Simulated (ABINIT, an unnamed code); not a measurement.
# Excitons of RbBr (Fm-3m): kernels and approximations, part 3 of 3

Aim: the absorption spectrum of RbBr (Fm-3m) with electron-hole interaction, and what each part of the kernel does.

ABINIT 10.8.3.22 (patched build) and the unnamed code; PBE and many-body steps on it, plane waves. Known limits of the many-body steps: not at the basis limit; no spin-orbit coupling; bindings not settled in the k mesh.

So far. Step 12 (Empty states on the mesh, 6×6×6 mesh, 22 bands): On this mesh the gap is 4.417 eV.

The database entry behind the starting cell differs from later determinations by our own check (about 0.5 % short), so it need not match the best structure at ambient conditions.

## Step 14: Window without empty bands

Level of this step: Bethe-Salpeter equation on PBE with a scissors shift, plane waves, norm-conserving pseudopotentials (ABINIT).

Input file run.abi:

```
acell 3*1.0 Angstrom
rprim 
  0.000000000000 3.427000000000 3.427000000000
  3.427000000000 0.000000000000 3.427000000000
  3.427000000000 3.427000000000 -0.000000000000
ntypat 2
znucl 37 35
natom 2
typat 1 2
xred 
  0.000000000000 0.000000000000 0.000000000000
  0.500000000000 0.500000000000 0.500000000000
pp_dirpath "pseudos"
pseudos "Rb.upf, Br.upf"
ecut 19
ngkpt 4 4 4
nshiftk 1
shiftk 0 0 0
kptopt 1
chksymbreak 0
istwfk *1
occopt 1
irdwfk 1
optdriver 99
bs_calctype 1
mbpt_sciss 2.142 eV
bs_loband 6
nband 8
bs_exchange_term 1
bs_coulomb_term 11
bs_coupling 0
bs_algorithm 1
bs_freq_mesh 0 10 0.1 eV
zcut 0.15 eV
ecuteps 3.6
ecutwfn 12
inclvkb 2
irdscr 1
indata_prefix "in"
outdata_prefix "out"
tmpdata_prefix "tmp"
```

Run with:

```console
> abinit run.abi > log
```

Numbers of over 12 decimals in the logs are rounded to 6 here.

The log of the run:

```text
.Version 10.8.3.22 of ABINIT. v10.8.2 released Aug 2026.

 Symmetries : space group Fm -3 m (#225); Bravais cF (face-center cubic)
================================================================================
 Values of the parameters that define the memory need of the present run
     intxc =       0    ionmov =       0      iscf =       7    lmnmax =       6
     lnmax =       6     mgfft =      30  mpssoang =       3    mqgrid =    3001
     natom =       2  nloc_mem =       1    nspden =       1   nspinor =       1
    nsppol =       1      nsym =      48    n1xccc =    2501    ntypat =       2
    occopt =       1   xclevel =       2
-    mband =           8        mffmem =           1         mkmem =           8
       mpw =        1090          nfft =       27000          nkpt =           8
================================================================================
  Rough estimation (10% accuracy) of disk space for files :
================================================================================

--------------------------------------------------------------------------------
------------- Echo of variables that govern the present computation ------------
--------------------------------------------------------------------------------
 -outvars: echo values of preprocessed input variables --------
            acell      1.8897261259E+00  1.8897261259E+00  1.8897261259E+00 Bohr

     bs_algorithm           1
     bs_freq_mesh      0.00000000E+00  3.67493222E-01  3.67493222E-03 Hartree
        bs_loband           6
      chksymbreak           0
             ecut      1.20000000E+01 Hartree
          ecuteps      3.60000000E+00 Hartree
          ecutwfn      1.20000000E+01 Hartree
-          fftalg         112
           irdscr           1
[...]
--- Pseudopotential description ------------------------------------------------
- Rb Generated using ONCVPSP code by D. R. Hamann
- 37.00000   9.00000  171031                  znucl, zion, pspdat
12 -101130 2 -1 2308                          pspcod,pspxc,lmax,lloc,mmax
     nproj     2     2     2
  pspatm : epsatm=   34.45470878
         --- l  ekb(1:nproj) -->
[...]
pspatm: atomic psp has been read  and splines computed

- Br Generated using ONCVPSP code by D. R. Hamann
- 35.00000   7.00000  171031                  znucl, zion, pspdat
12 -101130 2 -1 1098                          pspcod,pspxc,lmax,lloc,mmax
     nproj     2     2     2
  pspatm : epsatm=   11.64859065
         --- l  ekb(1:nproj) -->
[...]
1    5.292495    0.880691
             2    2.589748    0.385882
 pspatm: atomic psp has been read  and splines computed

   7.37652791E+02                                ecore*ucvol(ha*bohr**3)
--------------------------------------------------------------------------------

 ==== K-mesh for the wavefunctions ====
 Number of points in the irreducible wedge :     8
 Reduced coordinates and weights :

     1)     0.00000000E+00  0.00000000E+00  0.00000000E+00       0.01563
     2)     2.50000000E-01  0.00000000E+00  0.00000000E+00       0.12500
     3)     5.00000000E-01  0.00000000E+00  0.00000000E+00       0.06250
[...]
Together with 48 symmetry operations and time-reversal symmetry
 yields    64 points in the full Brillouin Zone.

 ==== Q-mesh for the screening function ====
 Number of points in the irreducible wedge :     8
 Reduced coordinates and weights :

[...]
7)     5.00000000E-01  5.00000000E-01  0.00000000E+00       0.04688
     8)    -2.50000000E-01  5.00000000E-01  2.50000000E-01       0.09375

 Together with 48 symmetry operations and time-reversal symmetry
 yields    64 points in the full Brillouin Zone.

--- !ERROR
message: |
    BSp%nbnds cannot be smaller than homo
    while BSp%nbnds = 8 and Dtset%nelect =    16.00

--- from the log ---
BSp%nbnds cannot be smaller than homo
    while BSp%nbnds = 8 and Dtset%nelect =    16.00
```

The run stopped with an error.

The program's words: BSp%nbnds cannot be smaller than homo while BSp%nbnds = 8 and Dtset%nelect =    16.00

The fault put into this input: window without empty bands.

## Step 15: The runs together

```tsv
run	mesh	transitions	broadening (eV)	direct gap (eV)	lowest state (eV)	binding (eV)	mesh cell's term (eV)	tallest peak (eV)	height
triplet (no exchange term)	4×4×4	768	0.15	6.506	5.372	1.134	1.005	-	-
beyond Tamm-Dancoff	4×4×4	768	0.15	6.506	5.420	1.086	1.005	6.40	4.75
RPA with local fields (no direct term)	4×4×4	1152	0.15	6.506	-	-	-	-	-
model screening	4×4×4	1152	0.15	6.506	-	-	0.930	6.60	5.12
shifted k mesh (4×4×4)	4×4×4	1152	0.15	6.625	-	-	0.930	9.80	4.51
denser, shifted k mesh (6×6×6)	6×6×6	3888	0.15	6.560	-	-	0.620	7.10	4.41
```

## Step 16: Summary of results

| Property | Result |
| --- | --- |
| triplet (no exchange term) | lowest state 5.372 eV (not settled in the k mesh) |
| beyond Tamm-Dancoff | lowest state 5.420 eV (not settled in the k mesh) |
| RPA with local fields (no direct term) | - |
| model screening | tallest peak 6.6 eV |
| shifted k mesh (4×4×4) | tallest peak 9.8 eV |
| denser, shifted k mesh (6×6×6) | tallest peak 7.1 eV |

What this shows: On the 4×4×4 mesh the lowest exciton lies at 5.372 eV, 1.134 eV below the direct gap; one cell of the mesh carries a screened Coulomb term of 1.00 eV, so this binding is not shown settled. Beyond Tamm-Dancoff, against «triplet (no exchange term)»: the lowest state moves by +0.048 eV (keys changed: bs_exchange_term and bs_coupling). RPA with local fields (no direct term), against «triplet (no exchange term)»: the curve's highest value lies at the end of the range, so no peak is compared. Shifted k mesh (4×4×4), against «model screening (4×4×4)»: the tallest peak goes from 6.60 eV to 9.80 eV (keys changed: shiftk, kptopt and ecuteps). Denser, shifted k mesh (6×6×6), against «shifted k mesh (4×4×4)»: the tallest peak goes from 9.80 eV to 7.10 eV (keys changed: ngkpt). For «beyond Tamm-Dancoff» the program prints the energy to 0.01 eV alone, so further digits and smaller shifts mean nothing. A rigid shift treats all transitions alike. In the G0W0 table the openings from the upper filled bands to the empty bands at the same k run from +2.14 to +2.73 eV (median +2.73), where the shift is +2.14 eV, so peaks stand off by such differences. Lines within a few meV of each other can be one level split by numerical noise, or distinct levels. Screening is static and electronic alone, and only transitions inside the band window count. The many-body steps are scalar-relativistic: spin-orbit coupling is not in them.

[Paths, hosts, dates, memory and timing lines, banners, echoed tables and standing remarks are left out of the program output.]

[Logs are printed without paths, hosts, clocks, repeated set-up lines and the standing remarks that a program may print on its own settings, such as how far it seeks lower states.]

[Runs of the session that timed out or met a known fault of the program may be left out.]

[Hosts, paths, dates, database ids (printed as entryN), source tags and the programs' standing remarks are cut or masked in the printed files.]

[G0W0 gaps are taken among the corrected bands and points alone; a level outside them can change the order at an edge.]

[Where the unnamed code stands beside ABINIT at settings called matched, ABINIT's density can come from a denser mesh and the files from another edition; pairs whose starting gaps differed by over 0.03 eV were left out, so agreement reads better than it is.]
